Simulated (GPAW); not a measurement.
**Be2C: what the settings do to the optical spectrum**

How far do the settings move the optical read-outs of Be2C? The cell comes from an older database entry, whose edges can differ from later determinations, mostly by under a per cent.

Main program and level: GPAW 26.7.0; DFT, PBE, plane-wave PAW (GPAW data sets), scalar-relativistic, RPA, optical limit.

The database entry behind the starting cell differs from later determinations by our own check (0.1 to 0.3 % short, probably kX units), so it need not match the best structure at ambient conditions.

### Step 1. Set-up

The structure is cubic, space group Fm-3m (No. 225). Conventional cell: a = 4.330 Å, b = 4.330 Å, c = 4.330 Å, α = 90.00°, β = 90.00°, γ = 90.00°. C has 8 Be at 1.87 Å nearest. Nearest to Be lie 4 C at 1.87 Å. Farther neighbours are not listed.

### Step 2. Ground state

The self-consistent density comes first; it also tells whether there is a gap, which decides the occupations and the need for a Drude term.

This step: DFT, PBE, plane-wave PAW (GPAW data sets), scalar-relativistic, ground state (GPAW 26.7.0).

File gs.py:

```python
from ase import Atoms
from ase.dft.bandgap import bandgap
from gpaw import GPAW, PW, FermiDirac

atoms = Atoms(['C', 'Be', 'Be'],
              cell=[[0.000000000000, 2.165000000000, 2.165000000000],
                    [2.165000000000, 0.000000000000, 2.165000000000],
                    [2.165000000000, 2.165000000000, 0.000000000000]],
              scaled_positions=[[0.000000000000, 0.000000000000, 0.000000000000],
                                [0.750000000000, 0.750000000000, 0.750000000000],
                                [0.250000000000, 0.250000000000, 0.250000000000]],
              pbc=[True, True, True])
atoms.calc = GPAW(mode=PW(400), xc='PBE', kpts={'size': (9, 9, 9), 'gamma': True},
                  occupations=FermiDirac(0.05), maxiter=150, txt='gs.txt')
print('energy (eV)', atoms.get_potential_energy())
print('Fermi level (eV)', atoms.calc.get_fermi_level())
print('valence electrons', atoms.calc.get_number_of_electrons())
print('gap (eV)', bandgap(atoms.calc, output=None)[0])
print('direct gap (eV)', bandgap(atoms.calc, direct=True, output=None)[0])
atoms.calc.write('gs.gpw')
```

Launch:

```bash
$ OMP_NUM_THREADS=1 python gs.py
```

Numbers of over 12 decimals in the logs are rounded to 6 here.

Output:

```text
__  _  _
 | _ |_)|_||  |
 |__||  | ||/\| - 26.7.0

Versions:
  Python: 3.12.14
  ASE:    3.29.0
  Numpy:  2.5.5
  Scipy:  1.18.1
  Libxc:  7.0.0

Input parameters:
  mode=PW(ecut=400.0),
  kpts=MonkhorstPack(size=(9, 9, 9), gamma=True),
  maxiter=150,
  occupations=Occupations(name='fermi-dirac', width=0.05, fixmagmom=False),
  xc=XC(name='PBE')

Diagonalizing LCAO Hamiltonian
Converting LCAO to pw mode

[...]
|          7 |        15.464 |     0.000 |
|          8 |        21.959 |     0.000 |

Gap: 1.278 eV
Transition (v -> c):
  (s=0, k=0, n=3, [0.00, 0.00, 0.00]) -> (s=0, k=30, n=4, [0.44, 0.44, 0.00])
Direct/indirect transitions are different
Direct gap: 4.090 eV
Transition at: (s=0, k=0, n=3, [0.00, 0.00, 0.00])

--- standard output ---
energy (eV) -17.153228
Fermi level (eV) 9.408276
valence electrons 8.0
gap (eV) 1.277969
direct gap (eV) 4.089974
[key lines of the parts left out:]
Converged in 8 steps
Free energy:     -17.153228
dipole moment: (-8.575330, -8.575330, -8.575330)  # |e|*Ang
```

It took 5 s on 1 thread of Intel Xeon Platinum 8375C at 2.90GHz (Ice Lake), shared host; peak memory 0.12 GiB.

This step gave:

* energy: -17.15 eV
* Fermi energy: 9.408 eV
* gap on the k-mesh: 1.278 eV
* direct gap on the mesh: 4.090 eV
* electrons: 8

There is a gap, 1.28 eV on this mesh (points off the mesh can give less), so no carriers' term is needed.

### Step 3. Bands for the response

At the fixed density, many empty bands are solved on the mesh of the response, since the spectrum sums over them.

This step: DFT, PBE, plane-wave PAW (GPAW data sets), scalar-relativistic, bands at fixed density (GPAW 26.7.0).

File nscf.py:

```python
from ase.dft.bandgap import bandgap
from gpaw import GPAW, FermiDirac

calc = GPAW('gs.gpw').fixed_density(kpts={'size': (16, 16, 16), 'gamma': True}, nbands=23, convergence={'bands': 17},
                                    occupations=FermiDirac(0.001), txt='nscf.txt')
print('gap (eV)', bandgap(calc, output=None)[0])
print('direct gap (eV)', bandgap(calc, direct=True, output=None)[0])
print('top band over the Fermi level (eV)', min(calc.get_eigenvalues(kpt=k)[16] for k in range(len(calc.get_ibz_k_points()))) - calc.get_fermi_level())
calc.write('full.gpw', mode='all')
```

Launch:

```bash
$ OMP_NUM_THREADS=1 python nscf.py
```

Output:

```text
Diagonalizing LCAO Hamiltonian
Converting LCAO to pw mode
convergence criteria:
- Maximum integral of absolute [eigenst]ate change: 4e-08 eV^2 / valence electron
maximum number of iterations: 150

SCF iterations
|iter     |      energy | eigst |  dens |
|iter:   1||             | +2.56 |       |
|iter:   2||             | +0.76 |       |
|iter:   3||             | -1.28 |       |
|iter:   4||             | -2.75 |       |
|iter:   5||             | -4.58 |       |
|iter:   6||             | -6.04 |       |
|iter:   7||             | -7.50c|       |
SCF steps: 7
  __  _  _
 | _ |_)|_||  |
 |__||  | ||/\| - 26.7.0

Versions:
  Python: 3.12.14
  ASE:    3.29.0
  Numpy:  2.5.5
  Scipy:  1.18.1
  Libxc:  7.0.0

Input parameters:
  mode=PW(ecut=400.0),
  convergence={'bands': 17},
  gpts=array([15, 15, 15]),
  kpts=MonkhorstPack(size=(16, 16, 16), gamma=True),
  maxiter=150,
  nbands=23,
  occupations=Occupations(name='fermi-dirac', width=0.001, fixmagmom=False),
  parallel={},
  xc=XC(name='PBE')

--- standard output ---
gap (eV) 1.134600
direct gap (eV) 4.089974
top band over the Fermi level (eV) 26.134939
```

The job ended after 18 s (1 thread; peak memory 0.16 GiB).

Read-outs, printed or worked out from the files:

* gap on the k-mesh: 1.135 eV

### Step 4. Dielectric function, RPA

Local fields let the induced charge screen the field inside the cell, which as a rule lowers ε, most along directions where the density is uneven.

This step: DFT, PBE, plane-wave PAW (GPAW data sets), scalar-relativistic, RPA, optical limit (GPAW 26.7.0).

File df.py:

```python
from gpaw.response.df import DielectricFunction

df = DielectricFunction('full.gpw', frequencies={'type': 'nonlinear', 'domega0': 0.03, 'omega2': 8},
                        ecut=50,
                        eta=0.15,
                        nbands=17,
                        txt='df.txt')
for direction in ['x']:
    df.get_dielectric_function(xc='RPA', direction=direction, filename=f'df_{direction}.csv')
```

Launch:

```bash
$ OMP_NUM_THREADS=1 python df.py
```

Output:

```text
Using integrator: PointIntegrator
NonLinearFrequencyDescriptor(from 0.000 to 50.231 eV, 466 points)
Nonperiodic BCs:  [False False False]
Using integrator: PointIntegrator
NonLinearFrequencyDescriptor(from 0.000 to 50.231 eV, 466 points)
Nonperiodic BCs:  [False False False]

Calculating chi0 body with:
    Ground state adapter containing:
    Number of spins: 1
    Number of kpoints: 4096
    Number of irreducible kpoints: 145
    Number of completely occupied states: 4
    Number of partially occupied states: 4

    Linear response parametrization:
    q_c: [0.0, 0.0, 0.0]
[...]
Calculating chi0 optical extensions with:
    Ground state adapter containing:
    Number of spins: 1
    Number of kpoints: 4096
    Number of irreducible kpoints: 145
    Number of completely occupied states: 4
    Number of partially occupied states: 4

    Linear response parametrization:
    Number of frequency points: 466
    Planewave cutoff: 50.0
    Number of bands: 17
    Number of planewaves: 15
    Broadening (eta): 0.15
Integrating chi0 head and wings.

Symmetries of q_c:
    Direct symmetries (Uq -> q): 48
    Indirect symmetries (TUq -> q): 0
In total 48 allowed symmetries.

145 groups of equivalent kpoints. 96.4599609375% reduction.

Integral kind: spectral function wings
```

Elapsed: 4.1 s, on 1 thread; peak memory 0.17 GiB.

This step gave:

* electronic dielectric constant ε∞, mean over x, y and z (by symmetry where fewer were run): 6.663
* main peak of Im epsilon, first axis: 7.374 eV

Values under the direct gap are tails of Lorentzian lines. Im ε, E ∥ x against photon energy; read off at these points:

photon energy (eV), Im ε, E ∥ x and a bar:
```
      0.0        0.0 
      1.0        0.0 
      2.0        0.1 
      3.0        0.1 
      4.0        0.6 #
      5.0        2.9 ####
      6.0        5.1 #######
      7.0       16.3 #######################
      7.4       21.3 ##############################
      8.0       17.3 ########################
      9.0        9.2 #############
     10.0        5.8 ########
     11.0        4.7 #######
     12.0        3.5 #####
     13.0        1.8 ###
     14.0        1.9 ###
     15.0        1.1 ##
     16.0        0.9 #
     17.0        0.6 #
     18.0        0.5 #
     19.0        0.5 #
```

The Im ε, E ∥ x has its highest peak at 7.38 eV. 

### Step 5. ALDA kernel

The adiabatic LDA kernel adds short-range exchange and correlation to the response; in crystals it binds no excitons.

This step: DFT, PBE, plane-wave PAW (GPAW data sets), scalar-relativistic, linear-response TDDFT with the ALDA kernel, optical limit (GPAW 26.7.0).

Changes to df.py since step 4:

```diff
@@ -8,2 +8,2 @@
 for direction in ['x']:
-    df.get_dielectric_function(xc='RPA', direction=direction, filename=f'df_{direction}.csv')
+    df.get_dielectric_function(xc='ALDA', direction=direction, filename=f'df_{direction}.csv')
```

Launch:

```bash
$ OMP_NUM_THREADS=1 python df.py
```

Output:

```text
Using integrator: PointIntegrator
NonLinearFrequencyDescriptor(from 0.000 to 50.231 eV, 466 points)
Nonperiodic BCs:  [False False False]
Using integrator: PointIntegrator
NonLinearFrequencyDescriptor(from 0.000 to 50.231 eV, 466 points)
Nonperiodic BCs:  [False False False]

Calculating chi0 body with:
    Ground state adapter containing:
    Number of spins: 1
    Number of kpoints: 4096
    Number of irreducible kpoints: 145
    Number of completely occupied states: 4
    Number of partially occupied states: 4

    Linear response parametrization:
    q_c: [0.0, 0.0, 0.0]
[...]
Calculating chi0 optical extensions with:
    Ground state adapter containing:
    Number of spins: 1
    Number of kpoints: 4096
    Number of irreducible kpoints: 145
    Number of completely occupied states: 4
    Number of partially occupied states: 4

    Linear response parametrization:
    Number of frequency points: 466
    Planewave cutoff: 50.0
    Number of bands: 17
    Number of planewaves: 15
    Broadening (eta): 0.15
Integrating chi0 head and wings.

Symmetries of q_c:
    Direct symmetries (Uq -> q): 48
    Indirect symmetries (TUq -> q): 0
In total 48 allowed symmetries.

145 groups of equivalent kpoints. 96.4599609375% reduction.

Integral kind: spectral function wings
```

Elapsed: 4.4 s, on 1 thread; peak memory 0.22 GiB.

This step gave:

```
electronic dielectric constant ε∞, mean over x, y and z (by symmetry where fewer were run) : 6.770
main peak of Im epsilon, first axis                                                        : 7.368 eV
```

The runs together. The Im ε by photon energy; read off at these points:

```
photon energy (eV)  base run  ALDA kernel
              0.00         0            0
              0.50    0.0151       0.0155
              1.00    0.0313       0.0322
              1.50    0.0498       0.0512
              2.00    0.0726       0.0748
              2.50     0.103        0.106
              3.00     0.149        0.154
              3.50     0.237        0.244
              4.00     0.609        0.629
              4.50      1.88         1.94
              5.00      2.89         2.99
              5.50      3.16         3.26
              6.00      5.10         5.30
              6.50      8.23         8.70
              7.00      16.3         17.3
              7.38      21.4         22.3
              7.50      20.6         21.3
              8.00      17.3         17.2
              8.50      9.42         9.41
              9.00      9.24         9.24
              9.50      7.60         7.50
             10.00      5.78         5.70
             10.50      4.83         4.79
             11.00      4.69         4.64
             11.50      3.61         3.56
             12.00      3.53         3.48
             12.50      2.54         2.51
             13.00      1.84         1.81
             13.50      2.07         2.05
             14.00      1.89         1.85
             14.50      1.19         1.17
             15.00      1.07         1.05
             15.50      1.30         1.28
             16.00     0.932        0.905
             16.50     0.726        0.710
             17.00     0.635        0.629
             17.50     0.754        0.733
             18.00     0.541        0.528
             18.50     0.450        0.444
             19.00     0.473        0.461
             19.50     0.369        0.364
```

ε∞ goes from 6.66 to 6.77 and the main peak stays at 7.37 eV, at about the same cost with the bands' step included (this step alone took 4.4 s, against 4.1 s).

### Step 6. Local-field cutoff, 20 eV

The size of the dielectric matrix is changed.

This step: DFT, PBE, plane-wave PAW (GPAW data sets), scalar-relativistic, RPA, optical limit (GPAW 26.7.0).

File df.py:

```python
from gpaw.response.df import DielectricFunction

df = DielectricFunction('full.gpw', frequencies={'type': 'nonlinear', 'domega0': 0.03, 'omega2': 8},
                        ecut=20,
                        eta=0.15,
                        nbands=17,
                        txt='df.txt')
for direction in ['x']:
    df.get_dielectric_function(xc='RPA', direction=direction, filename=f'df_{direction}.csv')
```

Launch:

```bash
$ OMP_NUM_THREADS=1 python df.py
```

Output:

```text
Using integrator: PointIntegrator
NonLinearFrequencyDescriptor(from 0.000 to 50.231 eV, 466 points)
Nonperiodic BCs:  [False False False]
Using integrator: PointIntegrator
NonLinearFrequencyDescriptor(from 0.000 to 50.231 eV, 466 points)
Nonperiodic BCs:  [False False False]

Calculating chi0 body with:
    Ground state adapter containing:
    Number of spins: 1
    Number of kpoints: 4096
    Number of irreducible kpoints: 145
    Number of completely occupied states: 4
    Number of partially occupied states: 4

    Linear response parametrization:
    q_c: [0.0, 0.0, 0.0]
[...]
Calculating chi0 optical extensions with:
    Ground state adapter containing:
    Number of spins: 1
    Number of kpoints: 4096
    Number of irreducible kpoints: 145
    Number of completely occupied states: 4
    Number of partially occupied states: 4

    Linear response parametrization:
    Number of frequency points: 466
    Planewave cutoff: 20.0
    Number of bands: 17
    Number of planewaves: 1
    Broadening (eta): 0.15
Integrating chi0 head and wings.

Symmetries of q_c:
    Direct symmetries (Uq -> q): 48
    Indirect symmetries (TUq -> q): 0
In total 48 allowed symmetries.

145 groups of equivalent kpoints. 96.4599609375% reduction.

Integral kind: spectral function wings
```

It took 5.1 s on 1 thread; peak memory 0.17 GiB.

This step gave:

```
electronic dielectric constant ε∞, mean over x, y and z (by symmetry where fewer were run) : 7.108
main peak of Im epsilon, first axis                                                        : 7.338 eV
```

The local-field cutoff is low, so local fields may not be converged.

The runs together. Table of Im ε by photon energy; read off at these points:

```
photon energy (eV)  base run  local-field cutoff, 20 eV
              0.00         0                          0
              0.50    0.0151                     0.0170
              1.00    0.0313                     0.0353
              1.50    0.0498                     0.0563
              2.00    0.0726                     0.0823
              2.50     0.103                      0.117
              3.00     0.149                      0.171
              3.50     0.237                      0.273
              4.00     0.609                      0.708
              4.50      1.88                       2.20
              5.00      2.89                       3.46
              5.50      3.16                       3.74
              6.00      5.10                       6.13
              6.50      8.23                       10.1
              7.00      16.3                       20.5
              7.32      21.2                       24.6
              7.38      21.4                       24.5
              7.50      20.6                       22.9
              8.00      17.3                       16.7
              8.50      9.42                       9.38
              9.00      9.24                       9.16
              9.50      7.60                       7.23
             10.00      5.78                       5.52
             10.50      4.83                       4.74
             11.00      4.69                       4.40
             11.50      3.61                       3.39
             12.00      3.53                       3.26
             12.50      2.54                       2.36
             13.00      1.84                       1.70
             13.50      2.07                       1.93
             14.00      1.89                       1.71
             14.50      1.19                       1.08
             15.00      1.07                      0.976
             15.50      1.30                       1.16
             16.00     0.932                      0.817
             16.50     0.726                      0.648
             17.00     0.635                      0.597
             17.50     0.754                      0.664
             18.00     0.541                      0.483
             18.50     0.450                      0.417
             19.00     0.473                      0.421
             19.50     0.369                      0.339
```

ε∞ goes from 6.66 to 7.11 and the main peak goes from 7.37 to 7.34 eV, at about the same cost with the bands' step included (this step alone took 5.1 s, against 4.1 s).

(Continued in part 2 of 2.)

[Machine, clock and banner lines and Python warnings are left out of the logs.]

[Logs are printed without paths, hosts, clocks, repeated set-up lines and the standing remarks that a program may print on its own settings, such as how far it seeks lower states.]

[Hosts, paths, dates, database ids (printed as entryN), source tags and the programs' standing remarks are cut or masked in the printed files.]
